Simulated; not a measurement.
# FeAs2 (Lollingite): the band gap under zero-point and thermal motion, part 2 of 5

How does the gap of FeAs2 (Lollingite) change when the atoms vibrate? The cell was relaxed beforehand at this level; its volume lies 5.9 % under that of the starting entry.

DFT LDA, scalar-relativistic, plane waves, PAW.

So far, gap on the ground-state mesh (eV): step 2 (tight relaxation) 0.224.

### 4. Linear response at Γ

The response to fields and displacements at Γ gives ε∞, the Born charges and the optical modes.

Contents of input.yaml:

```yaml
crystal:
  lattice:
    - [5.2029864882, 0.0, 0.0]
    - [0.0, 5.8581415471, 0.0]
    - [0.0, 0.0, 2.8222336021]
  atoms:
    - { symbol: Fe, position: [0.0, 0.0, 0.0] }
    - { symbol: Fe, position: [0.5, 0.5, 0.5] }
    - { symbol: As, position: [0.1798419133, 0.3603163228, 0.0] }
    - { symbol: As, position: [0.8201580867, 0.6396836772, 0.0] }
    - { symbol: As, position: [0.6798419133, 0.1396836772, 0.5] }
    - { symbol: As, position: [0.3201580867, 0.8603163228, 0.5] }
kpoints:
  mp_grid: { grid: [8, 6, 12] }
hamiltonian:
  xc: lda
scf:
  occupations: { method: fixed }
output:
  eigenvalues: true
phonons:
  method: dfpt
  dielectric: true
  rigid_motions: translations
```

The run is started by

```sh
$ dft run input.yaml --threads 16 --pin off --max-ram 61440MiB --backend cuda --events-out ev --progress --plain --runs-dir out
```

Numbers of over 12 decimals in the logs are rounded to 6 here.

What it wrote:

```text
[...]
Crystal: 6 atoms, lattice volume = 86.021 Å³
Basis set: ecut = 420 eV, 1683 PW (Γ), exchange–correlation on 72×80×40 points (8 copies of the dense FFT grid, shifted against one another)
Bands: 56, of which v1, the nominal top of the filled ones, is band 46 counted from 1 (45 counted from 0)
Symmetry: 8 space group operations
k-points: 292 of 576 (irreducible under 1 space group operation, time reversal used)
[...]
SCF iter   1: F=—  HF=-27937.019616 eV  |F-HF|=—  |Δ(HF+E_count)|=         —  Δρ=1.01e-2  dr2=4.70e-2  ethr=1.77e-3  ⟨swp⟩=4.4  Hψ=48474  notcnv=0  defer=2190
[...]
SCF iter   2: F=—  HF=-27937.020974 eV  |F-HF|=—  |Δ(HF+E_count)|=   1.36e-3  Δρ=1.03e-2  dr2=9.67e-2  ethr=5.10e-5  ⟨swp⟩=3.0  Hψ=32887  notcnv=0  defer=2336
[...]
SCF iter  11: F=-27937.009154 eV  HF=-27937.009154 eV  |F-HF|=7.28e-12  |Δ(HF+E_count)|=  6.98e-10  Δρ=1.50e-7  dr2=1.78e-11  ethr=1.00e-12  ⟨swp⟩=10.5  Hψ=103655  notcnv=0
SCF 1 converged in 11 iterations: F = -27937.009154 eV  dr2 = 1.78e-11
[...]
NSCF: frozen V_eff on 140 k-points
[...]
DFPT response loops at q = (0, 0, 0) (fractional): preconditioner auto → Resta (q_TF=auto, 2.759 Å⁻¹)  ε∞=16.4 (no band partly filled); β = 1.00, the filter's whole step (`scf.mixing.beta` (0.50) is not read by the response loops at its default; to damp them type it under 1.00, their step now; it binds the ground state too); Anderson in place of MSR1; while a model of the screening serves, it and β = 1 on shorter waves in the place of filter and β
[...]
DFPT response loops at Γ: preconditioner auto → Resta (q_TF=auto, 2.759 Å⁻¹)  ε∞=16.4 (no band partly filled); β = 1.00, the filter's whole step (`scf.mixing.beta` (0.50) is not read by the response loops at its default; to damp them type it under 1.00, their step now; it binds the ground state too); Broyden in place of MSR1
── the response to a field inside a basis, on 8×6×12 k-points: an SCF that follows is theirs, and a resumed run solves both again ──
[...]
Bands: 47, of which v1, the nominal top of the filled ones, is band 46 counted from 1 (45 counted from 0)
k-points: 72 of 576
[...]
Eigensolver: Dense (72 Hₖ)
SCF iter   1: F=—  HF=-27936.935185 eV  |F-HF|=—  |Δ(HF+E_count)|=         —  Δρ=4.08e-4  dr2=4.81e-5  ethr=1.00e-1
[...]
SCF 1 converged in 6 iterations: F = -27936.935201 eV  dr2 = 4.83e-9
[...]
SCF converged after 11 iterations
[...]
--- Phonons (Γ-DFPT): 6 representative perturbations + reference (Σ response iterations 34) ---
  k mesh reduced under 1 symmetry operation, with k and −k counted as one. Each operation leaves every solved perturbation unchanged. A smaller set is not considered because the run solves the response to a homogeneous field
  ASR residual: 5.983e-5 → 0.000e0 eV/Å²; symmetrization residual: 2.712e-10 eV/Å²
  ASR residual per site (eV/Å²): 4.56e-5 4.56e-5 5.98e-5 5.98e-5 5.98e-5 5.98e-5
  Γ frequencies (cm⁻¹): 0.00 0.00 0.00 132.30 145.31 153.55 165.26 187.42 241.26 244.08 247.90 248.07 277.27 280.46 295.17 296.54 321.49 348.67
  ε∞ (high-frequency dielectric tensor):
       25.983616     0.000000    -0.000000
        0.000000    37.061838     0.000000
       -0.000000     0.000000    23.549503
  ε⁰ (static dielectric tensor: ions relaxed, cell fixed):
       39.561462    -0.000000    -0.000000
       -0.000000    50.843842    -0.000000
       -0.000000    -0.000000    48.002118
  ε⁰ − ε∞ (ionic part):
       13.577846    -0.000000    -0.000000
       -0.000000    13.782003    -0.000000
       -0.000000    -0.000000    24.452615
  softest optical mode at Γ: 132.30 cm⁻¹; the repairs (sum rule, projections) moved no ω² at Γ by more than (0.51 cm⁻¹)²
  Born effective charges Z* (e; rows j = field, columns β = displacement):
    site 0:
        -6.56918    0.40522    0.00000
         0.93818   -6.26741    0.00000
         0.00000    0.00000   -7.19735
    site 1:
        -6.56918   -0.40522    0.00000
        -0.93818   -6.26741   -0.00000
         0.00000   -0.00000   -7.19735
    site 2:
         3.28459    0.36046    0.00000
        -0.00720    3.13370   -0.00000
         0.00000   -0.00000    3.59868
    site 3:
         3.28459    0.36046    0.00000
        -0.00720    3.13370   -0.00000
         0.00000   -0.00000    3.59868
    site 4:
         3.28459   -0.36046   -0.00000
         0.00720    3.13370    0.00000
        -0.00000   -0.00000    3.59868
    site 5:
         3.28459   -0.36046   -0.00000
         0.00720    3.13370    0.00000
        -0.00000   -0.00000    3.59868
  Z* charge neutrality: 9.489e-3 e pre-enforcement
  solved inside a basis spanned on kpoints, on 8×6×12 k-points, its susceptibility summed on 12×10×22: ε∞ is read to err by 1.4e-1, Z* by 4.1e-2 e (field_mesh: kpoints solves on kpoints); Z* is corrected for what the basis lacks
  optical modes at Γ without the LO–TO term, one row a degenerate level:
      ω (cm⁻¹)  modes    IR ((D/Å)²/amu)
        132.30      1             0.0000
        145.31      1             0.0000
        153.55      1             0.0000
        165.26      1             4.1240
        187.42      1             3.7651
        241.26      1             0.0000
        244.08      1            58.7524
        247.90      1             0.0000
        248.07      1             0.0000
        277.27      1             0.0000
        280.46      1            14.7820
        295.17      1             0.0000
        296.54      1             0.2538
[...]
optical modes at Γ + LO–TO along q̂ = [1.0000, 0.0000, 0.0000]:
      ω (cm⁻¹)  modes    IR ((D/Å)²/amu)
[...]
optical modes at Γ + LO–TO along q̂ = [0.0000, 1.0000, 0.0000]:
      ω (cm⁻¹)  modes    IR ((D/Å)²/amu)
[...]
optical modes at Γ + LO–TO along q̂ = [0.0000, 0.0000, 1.0000]:
      ω (cm⁻¹)  modes    IR ((D/Å)²/amu)
[...]
165.26      1             4.1240
        187.42      1             3.7651
        241.26      1             0.0000
        247.90      1             0.0000
        248.07      1             0.0000
        277.27      1             0.0000
        280.46      1            14.7820
        295.17      1             0.0000
        296.54      1             0.2538
        321.49      1            45.2212
        348.47      1            58.7524
        348.67      1            26.3722
```

Elapsed: 24 s, on 1 × NVIDIA GB200 with 16 threads of Arm Neoverse V2, shared host; peak memory 6.2 GiB; 3 min of CPU time.

Numbers from this step:

```
point group : mmm
```

ε∞:

```
25.98  0.00  0.00
 0.00 37.06  0.00
 0.00  0.00 23.55
```

ε₀ (ions relaxed, fixed cell):

```
39.56  0.00  0.00
 0.00 50.84  0.00
 0.00  0.00 48.00
```

Born charge (rows field, columns displacement) (e), principal values of the symmetric part by kind of site:

```tsv
atom	atoms with these values	low	middle	high	mean
Fe1	2	-7.20	-7.11	-5.73	-6.68
As3	4	3.02	3.40	3.60	3.34
```

In full for Fe1:

```
-6.57  0.41  0.00
 0.94 -6.27  0.00
 0.00  0.00 -7.20
```

No LO-TO term; unit eigenvectors of the mass-weighted matrix. Modes at Γ, with each element's share of the kinetic energy:

```tsv
mode	frequency (cm⁻¹)	symmetry	Fe %	As %
1	0.0	-	27	73
2	0.0	-	27	73
3	0.0	-	27	73
4	132.3	Au	4	96
5	145.3	B2g	0	100
6	153.6	B3g	0	100
7	165.3	B2u	11	89
8	187.4	B3u	12	88
9	241.3	Ag	0	100
10	244.1	B1u	73	27
11	247.9	-	96	4
12	248.1	-	0	100
13	277.3	B1g	0	100
14	280.5	B2u	88	12
15	295.2	-	0	100
16	296.5	-	97	3
17	321.5	B3u	64	36
18	348.7	B2u	74	26
```

Displacements in mode 4 (132.3 cm⁻¹), the largest set to 1:
```
Fe1  0.00  0.00  0.34
Fe2  0.00  0.00 -0.34
As3  0.00  0.00 -1.00
As4  0.00  0.00 -1.00
As5  0.00  0.00  1.00
As6  0.00  0.00  1.00
```

Displacements in mode 18 (348.7 cm⁻¹), the largest set to 1:
```
Fe1  1.00 -0.94  0.00
Fe2 -1.00 -0.94  0.00
As3  0.35  0.35  0.00
As4  0.35  0.35  0.00
As5 -0.35  0.35  0.00
As6 -0.35  0.35  0.00
```

The ions raise the dielectric constant from 28.9 to 46.1, as means over the axes. At Γ itself the modes leave out the LO-TO term; with it the longitudinal polar modes lie above their transverse partners. The program warns that the force constants are not converged on this k-mesh, which bears on the modes and on the static constant.

### 5. Phonons, q mesh 1×1×2

Edit input.yaml of step 4 so:

```diff
@@ -22,3 +22,9 @@
   method: dfpt
-  dielectric: true
-  rigid_motions: translations
+  qmesh: [1, 1, 2]
+  temperatures: { t_max: 1000, t_step: 50 }
+  qpath:
+    path:
+      - [[0.0, 0.0, 0.0], [0.0, 0.0, 0.5], [0.5, 0.0, 0.5], [0.5, 0.0, 0.0], [0.0, 0.0, 0.0], [0.0, 0.5, 0.0], [0.0, 0.5, 0.5], [0.5, 0.5, 0.5], [0.5, 0.5, 0.0], [0.0, 0.5, 0.0]]
+      - [[0.5, 0.0, 0.0], [0.5, 0.5, 0.0]]
+      - [[0.0, 0.5, 0.5], [0.0, 0.0, 0.5]]
+    npoints: 10
```

What it wrote:

```text
[...]
GPU FFT provider: cuFFT
GPU libraries: cuBLAS 13.8.1, cuFFT 12.4.0, cuSOLVER 12.3.2
[...]
Crystal: 6 atoms, lattice volume = 86.021 Å³
Basis set: ecut = 420 eV, 1683 PW (Γ), exchange–correlation on 72×80×40 points (8 copies of the dense FFT grid, shifted against one another)
Bands: 56, of which v1, the nominal top of the filled ones, is band 46 counted from 1 (45 counted from 0)
Symmetry: 8 space group operations
k-points: 140 of 576
[...]
GPU buffer pool allocated for 28800 grid points (all kernels)
[...]
SCF iter   1: F=—  HF=-27937.019615 eV  |F-HF|=—  |Δ(HF+E_count)|=         —  Δρ=1.01e-2  dr2=4.70e-2  ethr=1.77e-3  ⟨swp⟩=4.4  Hψ=23281  notcnv=0  defer=1029
[...]
SCF iter  12: F=-27937.009154 eV  HF=-27937.009154 eV  |F-HF|=3.64e-12  |Δ(HF+E_count)|=  1.82e-11  Δρ=4.56e-8  dr2=1.55e-12  ethr=1.00e-12  ⟨swp⟩=10.7  Hψ=43037  notcnv=0
SCF 1 converged in 12 iterations: F = -27937.009154 eV  dr2 = 1.55e-12
[...]
SCF converged after 12 iterations
Free energy (F): -27937.009154 eV
[...]
Internal energy: -27937.009154 eV  (E = F + TS)
E sigma→0 (E₀):  -27937.009154 eV
Fermi energy:    15.467760 eV
[...]
--- Band table (eV; the first three rows and the last of 140) ---
  k-point 0: bands = [... 42 lower, 14.7717, 15.2060, 15.2144, 15.3006, 17.1684, 18.1188, 19.7810, 20.3719, ... 6 higher]
  k-point 1: bands = [... 42 lower, 14.7636, 15.1002, 15.1829, 15.2360, 17.0140, 17.4170, 19.5524, 19.7258, ... 6 higher]
  k-point 2: bands = [... 42 lower, 14.7294, 14.8076, 15.0531, 15.0732, 16.0287, 17.2302, 17.8868, 19.0052, ... 6 higher]
  k-point 139: bands = [... 42 lower, 14.4780, 14.4780, 15.4678, 15.4678, 16.0438, 16.0438, 18.0234, 18.0234, ... 6 higher]
[...]
ASR residual: 1.583e-5 → 0.000e0 eV/Å²; symmetrization residual: 9.671e-10 eV/Å²
  ASR residual per site (eV/Å²): 1.58e-5 1.58e-5 6.83e-6 6.83e-6 6.83e-6 6.83e-6
[...]
--- Phonons (arbitrary-q DFPT): 2 irreducible q on the 1×1×2 mesh ---
  q = [0.0000, 0.0000, 0.0000] (star 1, of the zone-centre solve; hermiticity 1.16e-10, symmetrization 7.06e-13): -0.00 0.00 0.00 132.30 145.31 153.55 165.26 187.42 241.26 244.08 247.90 248.07 277.27 280.46 295.17 296.54 321.49 348.67
  q = [0.0000, 0.0000, -0.5000] (star 1, 6 solved perturbations in 966 linear systems a pass and spin channel, the states on 140 of 576 k-point pairs; hermiticity 6.07e-11, symmetrization 4.00e-13): 122.33 122.33 209.67 209.67 211.74 211.74 227.88 227.88 236.11 236.11 249.36 249.36 289.82 289.82 318.44 318.44 342.87 342.87
  sum rule: each row above includes the acoustic sum rule's correction from the zone centre's row sums; it moved no ω² by more than (0.30 cm⁻¹)²
  mesh force constants: q→R imaginary residual 0.00e0; ASR residual 1.583e-5 → 0.000e0 eV/Å²; symmetrization residual 1.066e-14 eV/Å²
  interpolated dispersion: 113 rows × 18 modes
  density of states and harmonic sums: on the 12×11×22 q-mesh, interpolated from the force constants of a 1×1×2 supercell (no non-analytic term)
  largest difference from the sums on the solved wave vectors: F 2.53e-1 eV, S 3.83e-4 and C_V 1.29e-4 eV/K
  zero-point energy: 0.255953 eV/cell   skipped modes (ω ≤ 0): 3   left out of the sums: 5.74e-5 of the cell's modes: C_V's classical limit lies that fraction below 3 k_B per atom; for a crystal, a wire or a layer, F and S can be off by more, and a phonons.interpolated_qmesh denser along its periods is the remedy for the sampling
```

It took 6.6 s on 1 × NVIDIA GB200 with 16 threads; peak memory 5 GiB; 27 s of CPU time.

Numbers from this step:

```yaml
lowest_frequency_on_the_path: 0 cm⁻¹
zero_point_energy: 0.2560 eV/cell
unstable_on_mesh: no
share_of_imaginary_modes: 0
highest_frequency_on_the_path_or_at_a_solved_wavevector: 354 cm⁻¹
mean_frequency: 229.4 cm⁻¹
mean_sound_speed: 4.347 km/s
debye_temperature_second_moment: 446 K, from the second moment of the spectrum
logarithmic_mean_frequency: 216.8 cm⁻¹
```

No LO-TO term. The phonon branches at the labelled points (cm⁻¹):

```tsv
point	branch 1	branch 2	branch 3	branch 4	branch 15	branch 16	branch 17	branch 18
Γ	0	0	0	132	295	296	322	349
halfway	78	105	160	177	302	314	316	330
X	122	122	210	210	318	318	343	343
halfway	121	121	199	199	316	316	343	343
S	120	120	192	192	314	314	342	342
halfway	120	120	168	168	314	314	324	324
Y	106	106	124	124	302	302	346	346
halfway	56	68	90	134	298	302	331	351
Γ	0	0	0	132	295	296	322	349
halfway	50	63	88	121	296	318	324	346
Z	92	92	115	115	313	313	337	337
halfway	136	136	164	164	311	311	329	329
U	141	141	199	199	316	316	347	347
halfway	140	140	201	201	319	319	344	344
R	139	139	203	203	324	324	339	339
halfway	143	143	176	176	302	302	336	336
T	111	111	133	133	301	301	354	354
halfway	100	100	131	131	304	304	348	348
Z	92	92	115	115	313	313	337	337
jump to Y	106	106	124	124	302	302	346	346
halfway	108	108	136	136	301	301	351	351
T	111	111	133	133	301	301	354	354
jump to U	141	141	199	199	316	316	347	347
halfway	131	131	206	206	317	317	345	345
X	122	122	210	210	318	318	343	343
```

Tetrahedra on 12 11 22, mean over bins of 5 cm⁻¹. Table of phonon density of states by wavenumber; read off at these points:

wavenumber (cm⁻¹), phonon density of states (1/cm⁻¹/cell) and a bar:
```
        2      0.000 
       12      0.000 
       28      0.001 
       38      0.002 
       52      0.003 #
       62      0.005 #
       72      0.007 #
       88      0.012 ##
       98      0.017 ###
      112      0.033 #####
      122      0.061 ##########
      138      0.088 ##############
      148      0.048 ########
      158      0.041 #######
      172      0.066 ###########
      182      0.086 ##############
      198      0.084 ##############
      208      0.087 ##############
      212      0.111 ##################
      218      0.092 ###############
      232      0.067 ###########
      242      0.171 ############################
      248      0.183 ##############################
      258      0.044 #######
      268      0.031 #####
      282      0.022 ####
      292      0.107 ##################
      298      0.117 ###################
      302      0.101 #################
      312      0.101 #################
      318      0.099 ################
      328      0.060 ##########
      342      0.083 ##############
      352      0.016 ###
```

On this path the spectrum ends at 354 cm⁻¹ (at T). No branch goes imaginary on this path.

### 6. The crystal at rest, 12 atoms

The undisplaced cell with the same mesh and settings, so that errors cancel in the differences.

System of this step: FeAs2 (Lollingite). The structure is orthorhombic, space group Pnnm (No. 58). Conventional cell: a = 5.203 Å, b = 5.858 Å, c = 2.822 Å, α = 90.00°, β = 90.00°, γ = 90.00°. Nearest to Fe lie 6 As at 2.31 to 2.33 Å. Nearest to As lie 3 Fe at 2.31 to 2.33 Å and 1 As at 2.49 Å. Farther neighbours are not listed.

Contents of input.yaml:

```yaml
crystal:
  lattice:
    - [5.2029864882, 0.0, 0.0]
    - [0.0, 5.8581415471, 0.0]
    - [0.0, 0.0, 5.6444672042]
  atoms:
    - { symbol: Fe, position: [0.0, 0.0, 0.0] }
    - { symbol: Fe, position: [0.0, 0.0, 0.5] }
    - { symbol: Fe, position: [0.5, 0.5, 0.25] }
    - { symbol: Fe, position: [0.5, 0.5, 0.75] }
    - { symbol: As, position: [0.1798419133, 0.3603163228, 0.0] }
    - { symbol: As, position: [0.1798419133, 0.3603163228, 0.5] }
    - { symbol: As, position: [0.8201580867, 0.6396836772, 0.0] }
    - { symbol: As, position: [0.8201580867, 0.6396836772, 0.5] }
    - { symbol: As, position: [0.6798419133, 0.1396836772, 0.25] }
    - { symbol: As, position: [0.6798419133, 0.1396836772, 0.75] }
    - { symbol: As, position: [0.3201580867, 0.8603163228, 0.25] }
    - { symbol: As, position: [0.3201580867, 0.8603163228, 0.75] }
kpoints:
  mp_grid: { grid: [3, 3, 3] }
hamiltonian:
  xc: lda
scf:
  occupations: { method: gaussian, width: 0.01 }
  n_extra_bands: 8
output:
  stress: true
  eigenvalues: true
  eigenstates: { kpoints: [[0.5, 0.5, 0.0], [0.0, 0.0, 0.424512443]] }
```

What it wrote:

```text
[...]
GPU FFT provider: cuFFT
GPU libraries: cuBLAS 13.8.1, cuFFT 12.4.0, cuSOLVER 12.3.2
[...]
Crystal: 12 atoms, lattice volume = 172.042 Å³
Basis set: ecut = 420 eV, 3365 PW (Γ)
Bands: 100, of which v1, the nominal top of the filled ones, is band 92 counted from 1 (91 counted from 0)
Symmetry: 16 space group operations
[...]
k-points: 8 of 27
[...]
GPU buffer pool allocated for 57600 grid points (all kernels)
[...]
SCF iter   1: F=—  HF=-55874.003837 eV  |F-HF|=—  |Δ(HF+E_count)|=         —  Δρ=1.03e-2  dr2=9.70e-2  ethr=1.77e-3  ⟨swp⟩=6.0  Hψ=2858  notcnv=0
[...]
SCF iter   8: F=-55873.982268 eV  HF=-55873.982268 eV  |F-HF|=8.20e-9  |Δ(HF+E_count)|=   5.91e-8  Δρ=3.69e-6  dr2=2.10e-8  ethr=4.59e-11  ⟨swp⟩=4.9  Hψ=3031  notcnv=0
SCF 1 converged in 8 iterations: F = -55873.982268 eV  dr2 = 2.10e-8
[...]
SCF converged after 8 iterations
Free energy (F): -55873.982268 eV
[...]
Internal energy: -55873.982268 eV  (E = F + TS)
E sigma→0 (E₀):  -55873.982268 eV
Fermi energy:    15.540014 eV
[...]
--- Stress (GPa, compression-positive) ---
        0.019909       0.000000       0.000000
        0.000000      -0.034848      -0.000000
        0.000000      -0.000000       0.030964
  P = ⅓ Tr σ = 0.0053 GPa (0.053 kbar)
--- Band table (eV; the first three rows and the last of 8) ---
  k-point 0: bands = [... 88 lower, 15.0613, 15.2091, 15.2133, 15.3019, 16.0144, 16.0144, 17.1699, 17.4492, ... 4 higher]
  k-point 1: bands = [... 88 lower, 14.8052, 15.0541, 15.0777, 15.0780, 15.6924, 16.0262, 16.1661, 17.1823, ... 4 higher]
  k-point 2: bands = [... 88 lower, 15.0137, 15.1731, 15.1732, 15.2035, 16.0090, 16.0090, 16.7733, 16.7733, ... 4 higher]
  k-point 7: bands = [... 88 lower, 14.9674, 15.1497, 15.2027, 15.2144, 15.9826, 16.3398, 16.9708, 17.1568, ... 4 higher]
```

Elapsed: 1.5 s, on 1 × NVIDIA GB200 with 16 threads; peak memory 1.1 GiB.

This step gave:

```yaml
free_energy: -55873.9823 eV
pressure: 0.005342 GPa
energy_per_atom: -4656.1652 eV
```

From the run's Fermi level; bands 1 to 92 are filled. Levels at the listed points:

```tsv
k1	k2	k3	band 90 (eV)	band 91 (eV)	band 92 (eV)	band 93 (eV)	band 94 (eV)	band 95 (eV)
0.5	0.5	0	-0.2826	-0.0714	-0.0714	0.5018	0.5018	1.405
0	0	0.4245	-0.637	-0.5308	-0.5166	0.1295	0.226	0.7928
```

The run ends at a pressure of 0.01 GPa.

(Continued in part 3 of 5.)

[Launcher and loader lines and one remark on files are left out of these logs.]

[Logs are printed without paths, hosts, clocks, repeated set-up lines and the standing remarks that a program may print on its own settings, such as how far it seeks lower states.]

[Hosts, paths, dates, database ids (printed as entryN), source tags and the programs' standing remarks are cut or masked in the printed files.]
